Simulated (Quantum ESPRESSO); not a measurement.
# MgO (Periclase): functionals and potentials for phonons

Aim: how far do the phonons of MgO (Periclase) hang on the functional and the potentials?

Method: DFT LDA, scalar-relativistic, plane waves, PseudoDojo norm-conserving pseudopotentials, in Quantum ESPRESSO 7.5.

**What experiment says.**

“Band gap bowing in NixMg1−xO” (2016, pmc:4977526) quotes from earlier work for MgO, rock-salt (unstrained reference value): lattice constant a (cubic lattice constant, quoted from earlier experiment) 4.212 Å [literature experimental value used as input for Vegard's law in the calculations; sample …].

“Infrared Optical Properties of Ferropericlase (Mg1-xFexO): Experiment and Theory” (2007, arxiv:0704.2267) reports for MgO, rocksalt, by infrared reflectance, oscillator fit (wedged single crystal slab, 295 K): ε∞ (high-frequency dielectric constant) 2.95 ± 0.1; infrared mode (TO phonon at Gamma (T1u)) 396.5 cm⁻¹.

The database entry behind the starting cell differs from later determinations by our own check (about 0.1 % long), so it need not match the best structure at ambient conditions.

**1. Set-up**

Symmetry: Fm-3m, No. 225, cubic system. Conventional cell: a = 4.217 Å, b = 4.217 Å, c = 4.217 Å, α = 90.00°, β = 90.00°, γ = 90.00°. Nearest to Mg lie 6 O at 2.11 Å. O has 6 Mg at 2.11 Å nearest. Farther neighbours and most contacts between anions are not listed.

**2. A first look**

Before anything dear is run, a loose run with smearing shows whether this is a metal and how far the cell is from rest.

probe.in

```
&CONTROL
  calculation = 'scf'
  prefix      = 'x'
  outdir      = './tmp'
  pseudo_dir  = './pseudo'
  tprnfor     = .true.
  tstress     = .true.
  verbosity   = 'high'
/
&SYSTEM
  ibrav       = 0
  nat         = 2
  ntyp        = 2
  ecutwfc     = 84.0
  occupations = 'smearing'
  smearing    = 'gaussian'
  degauss     = 0.01
/
&ELECTRONS
  conv_thr         = 1.0d-07
  mixing_beta      = 0.7
  electron_maxstep = 100
/
ATOMIC_SPECIES
 Mg     24.3050  Mg.upf
 O      15.9990  O.upf
CELL_PARAMETERS angstrom
    -2.108500000    0.000000000    2.108500000
     0.000000000    2.108500000    2.108500000
    -2.108500000    2.108500000    0.000000000
ATOMIC_POSITIONS crystal
 Mg     0.000000000   0.000000000   0.000000000
 O      0.500000000   0.500000000   0.500000000
K_POINTS automatic
 8 8 8 0 0 0
```

Run with:

```console
$ OMP_NUM_THREADS=1 mpirun -n 4 pw.x -nk 4 -in probe.in > probe.out
```

Output:

```text
[banners, grids, parts of the stress and lines that vanish by symmetry left out]
Program PWSCF v.7.5
     Message from routine setup:
     using ibrav=0 with symmetry is DISCOURAGED, use correct ibrav instead
[...]
kinetic-energy cutoff     =      84.0000  Ry
     charge density cutoff     =     336.0000  Ry
     scf convergence threshold =      1.0E-07
[...]
Exchange-correlation= SLA  PW   NOGX NOGC
                           (   1   4   0   0   0   0   0)
[...]
48 Sym. Ops., with inversion, found
[...]
(     0          1          0      )
                  (     0          0          1      )
[...]
(  0.0000000  1.0000000  0.0000000 )
                  ( -0.0000000 -0.0000000  1.0000000 )
[...]
(     1          0         -1      )
                  (     0          0         -1      )
[...]
( -0.0000000 -1.0000000 -0.0000000 )
[...]
(     0          1         -1      )
                  (     0          1          0      )
[...]
( -1.0000000  0.0000000  0.0000000 )
                  (  0.0000000  1.0000000 -0.0000000 )
[...]
number of k points=    29  Gaussian smearing, width (Ry)=  0.0100
[...]
End of self-consistent calculation
[...]
the Fermi energy is    10.1913 ev
!    total energy              =    -151.83405386 Ry
[...]
convergence has been achieved in   7 iterations
[...]
atom    1 type  1   force =    -0.00000000   -0.00000000    0.00000000
     atom    2 type  2   force =     0.00000000    0.00000000   -0.00000000
[...]
Total force =     0.000000     Total SCF correction =     0.000000
[...]
total   stress  (Ry/bohr**3)                   (kbar)     P=      -65.28
[...]
XML data file, charge density, pseudopotentials, collected wavefunctions

   JOB DONE.
```

Run time: 3 s. Hardware: 4 MPI ranks of Arm Neoverse V1, shared host.

Numbers from this step:

```
volume per atom   : 9.374 Å³
pressure          : -6.528 GPa
gap on the k-mesh : 4.655 eV
```

A gap of 4.7 eV opens on this mesh, so the crystal is taken as an insulator; the start stands at -6.5 GPa.

**3. Relaxation**

The relaxation runs at a cutoff a fifth above that of the response, since stress converges more slowly with the basis than frequencies do. Forces and stress are brought to rest with tight thresholds.

relax.in

```
&CONTROL
  calculation   = 'vc-relax'
  prefix        = 'x'
  outdir        = './tmp'
  pseudo_dir    = './pseudo'
  tprnfor       = .true.
  tstress       = .true.
  forc_conv_thr = 2.0d-05
  etot_conv_thr = 1.0d-07
  nstep         = 40
/
&SYSTEM
  ibrav       = 0
  nat         = 2
  ntyp        = 2
  ecutwfc     = 101
  occupations = 'fixed'
  nbnd        = 10
/
&ELECTRONS
  conv_thr         = 1.0d-11
  mixing_beta      = 0.7
  electron_maxstep = 100
/
&IONS
/
&CELL
  press_conv_thr = 0.2
/
ATOMIC_SPECIES
 Mg     24.3050  Mg.upf
 O      15.9990  O.upf
CELL_PARAMETERS angstrom
    -2.108500000    0.000000000    2.108500000
     0.000000000    2.108500000    2.108500000
    -2.108500000    2.108500000    0.000000000
ATOMIC_POSITIONS crystal
 Mg     0.000000000   0.000000000   0.000000000
 O      0.500000000   0.500000000   0.500000000
K_POINTS automatic
 10 10 10 0 0 0
```

Run with:

```console
$ OMP_NUM_THREADS=1 mpirun -n 4 pw.x -nk 4 -in relax.in > relax.out
```

Output:

```text
[banners, grids, parts of the stress and lines that vanish by symmetry left out]
[banner, memory and clock lines left out]
Program PWSCF v.7.5

[...]
kinetic-energy cutoff     =     101.0000  Ry
     charge density cutoff     =     404.0000  Ry
     scf convergence threshold =      1.0E-11
[...]
energy convergence thresh.=      1.0E-07
     force convergence thresh. =      2.0E-05
     press convergence thresh. =      2.0E-01
     Exchange-correlation= SLA  PW   NOGX NOGC
                           (   1   4   0   0   0   0   0)
[...]
48 Sym. Ops., with inversion, found
[...]
number of k points=    47
[...]
End of self-consistent calculation
[...]
highest occupied, lowest unoccupied level (ev):     7.6475   12.3031
!    total energy              =    -151.83410224 Ry
[...]
convergence has been achieved in  12 iterations
[...]
atom    1 type  1   force =     0.00000000    0.00000000    0.00000000
     atom    2 type  2   force =     0.00000000    0.00000000    0.00000000
     Total force =     0.000000     Total SCF correction =     0.000000
[...]
total   stress  (Ry/bohr**3)                   (kbar)     P=      -64.33
[...]
number of bfgs steps    =   0
[...]
CELL_PARAMETERS (angstrom)
[...]
ATOMIC_POSITIONS (crystal)
Mg               0.0000000000        0.0000000000        0.0000000000
O                0.5000000000        0.5000000000        0.5000000000
[...]
New effective cutoffs (rho, wfc):  411.79  103.23
[...]
End of self-consistent calculation
[...]
highest occupied, lowest unoccupied level (ev):     8.0588   13.0427
!    total energy              =    -151.83520044 Ry
[...]
convergence has been achieved in   7 iterations
[...]
atom    1 type  1   force =     0.00000000    0.00000000    0.00000000
     atom    2 type  2   force =    -0.00000000   -0.00000000   -0.00000000
     Total force =     0.000000     Total SCF correction =     0.000000
[...]
total   stress  (Ry/bohr**3)                   (kbar)     P=      -12.91
[...]
number of bfgs steps    =   1
[...]
CELL_PARAMETERS (angstrom)
[...]
ATOMIC_POSITIONS (crystal)
Mg               0.0000000000        0.0000000000        0.0000000000
O                0.5000000000        0.5000000000        0.5000000000
[...]
New effective cutoffs (rho, wfc):  414.03  103.79
[...]
End of self-consistent calculation
[...]
highest occupied, lowest unoccupied level (ev):     8.1622   13.2291
!    total energy              =    -151.83524128 Ry
[...]
convergence has been achieved in   7 iterations
[...]
atom    1 type  1   force =     0.00000000   -0.00000000   -0.00000000
     atom    2 type  2   force =     0.00000000    0.00000000    0.00000000
     Total force =     0.000000     Total SCF correction =     0.000000
[...]
total   stress  (Ry/bohr**3)                   (kbar)     P=        0.86
[...]
number of bfgs steps    =   2
[...]
CELL_PARAMETERS (angstrom)
[...]
ATOMIC_POSITIONS (crystal)
[...]
New effective cutoffs (rho, wfc):  413.89  103.75
[...]
End of self-consistent calculation
[...]
highest occupied, lowest unoccupied level (ev):     8.1557   13.2174
!    total energy              =    -151.83524146 Ry
[...]
convergence has been achieved in   5 iterations
[...]
atom    1 type  1   force =     0.00000000    0.00000000    0.00000000
     atom    2 type  2   force =    -0.00000000   -0.00000000   -0.00000000
     Total force =     0.000000     Total SCF correction =     0.000000
[...]
total   stress  (Ry/bohr**3)                   (kbar)     P=       -0.01
[...]
number of bfgs steps    =   3
[...]
small trust_radius: resetting bfgs history
[...]
CELL_PARAMETERS (angstrom)
[...]
ATOMIC_POSITIONS (crystal)
[...]
New effective cutoffs (rho, wfc):  413.89  103.75
[...]
End of self-consistent calculation
[...]
highest occupied, lowest unoccupied level (ev):     8.1558   13.2175
!    total energy              =    -151.83524146 Ry
[...]
convergence has been achieved in   1 iterations
[...]
atom    1 type  1   force =     0.00000000    0.00000000    0.00000000
     atom    2 type  2   force =     0.00000000    0.00000000    0.00000000
     Total force =     0.000000     Total SCF correction =     0.000000
[...]
total   stress  (Ry/bohr**3)                   (kbar)     P=        0.00
[...]
bfgs converged in   5 scf cycles and   4 bfgs steps
[...]
End of BFGS Geometry Optimization
     Final enthalpy           =    -151.8352414572 Ry
     File ./tmp/x.bfgs deleted, as requested
[...]
CELL_PARAMETERS (angstrom)
[...]
ATOMIC_POSITIONS (crystal)
Mg              -0.0000000000        0.0000000000       -0.0000000000
O                0.5000000000        0.5000000000        0.5000000000
[...]
Final scf calculation at the relaxed structure.
[...]
kinetic-energy cutoff     =     101.0000  Ry
     charge density cutoff     =     404.0000  Ry
     scf convergence threshold =      1.0E-13
[...]
press convergence thresh. =      2.0E-01
     Exchange-correlation= SLA  PW   NOGX NOGC
                           (   1   4   0   0   0   0   0)
[...]
48 Sym. Ops., with inversion, found
[...]
number of k points=    47
[...]
End of self-consistent calculation
[...]
highest occupied, lowest unoccupied level (ev):     8.1558   13.2175
!    total energy              =    -151.83523855 Ry
[...]
convergence has been achieved in  12 iterations
[...]
atom    1 type  1   force =     0.00000000    0.00000000    0.00000000
     atom    2 type  2   force =     0.00000000    0.00000000    0.00000000
     Total force =     0.000000     Total SCF correction =     0.000000
[...]
total   stress  (Ry/bohr**3)                   (kbar)     P=       -0.04
[...]
XML data file, charge density, pseudopotentials, collected wavefunctions
```

Run time: 23 s. Hardware: 4 MPI ranks.

The steps of the relaxation:

| step | energy less that of the first step (eV) | largest force (eV/Å) | pressure (GPa) | volume (Å³) |
| --- | --- | --- | --- | --- |
| 1 | 0.0000 | 0.0000 | -6.43 | 18.75 |
| 2 | -0.0149 | 0.0000 | -1.29 | 18.14 |
| 3 | -0.0155 | 0.0000 | 0.09 | 17.99 |
| 4 | -0.0155 | 0.0000 | 0.00 | 18.00 |
| 5 | -0.0155 | 0.0000 | 0.00 | 18.00 |
| 6 | -0.0155 | 0.0000 | 0.00 | 18.00 |

| conventional cell, symmetrised | before | after | change |
| --- | --- | --- | --- |
| a (Å) | 4.217 | 4.160 | -1.3 % |
| b (Å) | 4.217 | 4.160 | -1.3 % |
| c (Å) | 4.217 | 4.160 | -1.3 % |
| volume (Å³/atom) | 9.37 | 9.00 | -4.0 % |

Final coordinates:

```xyz
2
Lattice="-2.0802 0.0000 2.0802 0.0000 2.0802 2.0802 -2.0802 2.0802 0.0000" Properties=species:S:1:pos:R:3 pbc="T T T"
Mg    0.0000    0.0000    0.0000
O    -2.0802    2.0802    2.0802
```

The last row of the table of steps is pw.x's closing run on a basis chosen anew for the final cell, so its energy can jump.

Read from the output:

* volume per atom: 9.001 Å³
* pressure: -0.004 GPa
* gap on the k-mesh: 5.062 eV

The volume changes by -4.0 % from the cell with which this run began.

**4. Ground state**

Perturbation theory inherits every error of the wavefunctions, so the threshold is set near the limit of the arithmetic. With a gap, occupations are fixed, which also allows the response to an electric field.

scf.in

```
&CONTROL
  calculation = 'scf'
  prefix      = 'x'
  outdir      = './tmp'
  pseudo_dir  = './pseudo'
  tprnfor     = .true.
  tstress     = .true.
/
&SYSTEM
  ibrav       = 0
  nat         = 2
  ntyp        = 2
  ecutwfc     = 84.0
  occupations = 'fixed'
  nbnd        = 10
/
&ELECTRONS
  conv_thr         = 1.0d-12
  mixing_beta      = 0.7
  electron_maxstep = 100
/
ATOMIC_SPECIES
 Mg     24.3050  Mg.upf
 O      15.9990  O.upf
CELL_PARAMETERS angstrom
    -2.080162565    0.000000000    2.080162565
     0.000000000    2.080162565    2.080162565
    -2.080162565    2.080162565    0.000000000
ATOMIC_POSITIONS crystal
 Mg     0.000000000   0.000000000   0.000000000
 O      0.500000000   0.500000000   0.500000000
K_POINTS automatic
 12 12 12 0 0 0
```

Run with:

```console
$ OMP_NUM_THREADS=1 mpirun -n 4 pw.x -nk 4 -in scf.in > scf.out
```

Output:

```text
[banners, grids, parts of the stress and lines that vanish by symmetry left out]
[banner, memory and clock lines left out]
Program PWSCF v.7.5

[...]
kinetic-energy cutoff     =      84.0000  Ry
     charge density cutoff     =     336.0000  Ry
     scf convergence threshold =      1.0E-12
[...]
Exchange-correlation= SLA  PW   NOGX NOGC
                           (   1   4   0   0   0   0   0)
[...]
48 Sym. Ops., with inversion, found
[...]
number of k points=    72
[...]
End of self-consistent calculation
[...]
highest occupied, lowest unoccupied level (ev):     8.1559   13.2176
!    total energy              =    -151.83519223 Ry
[...]
convergence has been achieved in  16 iterations
[...]
atom    1 type  1   force =     0.00000000    0.00000000   -0.00000000
     atom    2 type  2   force =    -0.00000000   -0.00000000    0.00000000
     Total force =     0.000000     Total SCF correction =     0.000000
[...]
total   stress  (Ry/bohr**3)                   (kbar)     P=       -0.64
[...]
XML data file, charge density, pseudopotentials, collected wavefunctions
```

Run time: 9.2 s. Hardware: 4 MPI ranks.

Read from the output:

| Quantity | Value |
| --- | --- |
| pressure | -0.064 GPa |

The cell stands at -0.064 GPa, close enough for phonons.

[end of part 1 of 5]

[Host names and launcher messages were left out of these logs when they were recorded.]

[Logs are printed without paths, hosts, clocks, repeated set-up lines and the standing remarks that a program may print on its own settings, such as how far it seeks lower states.]

[Hosts, paths, dates, database ids (printed as entryN), source tags and the programs' standing remarks are cut or masked in the printed files.]
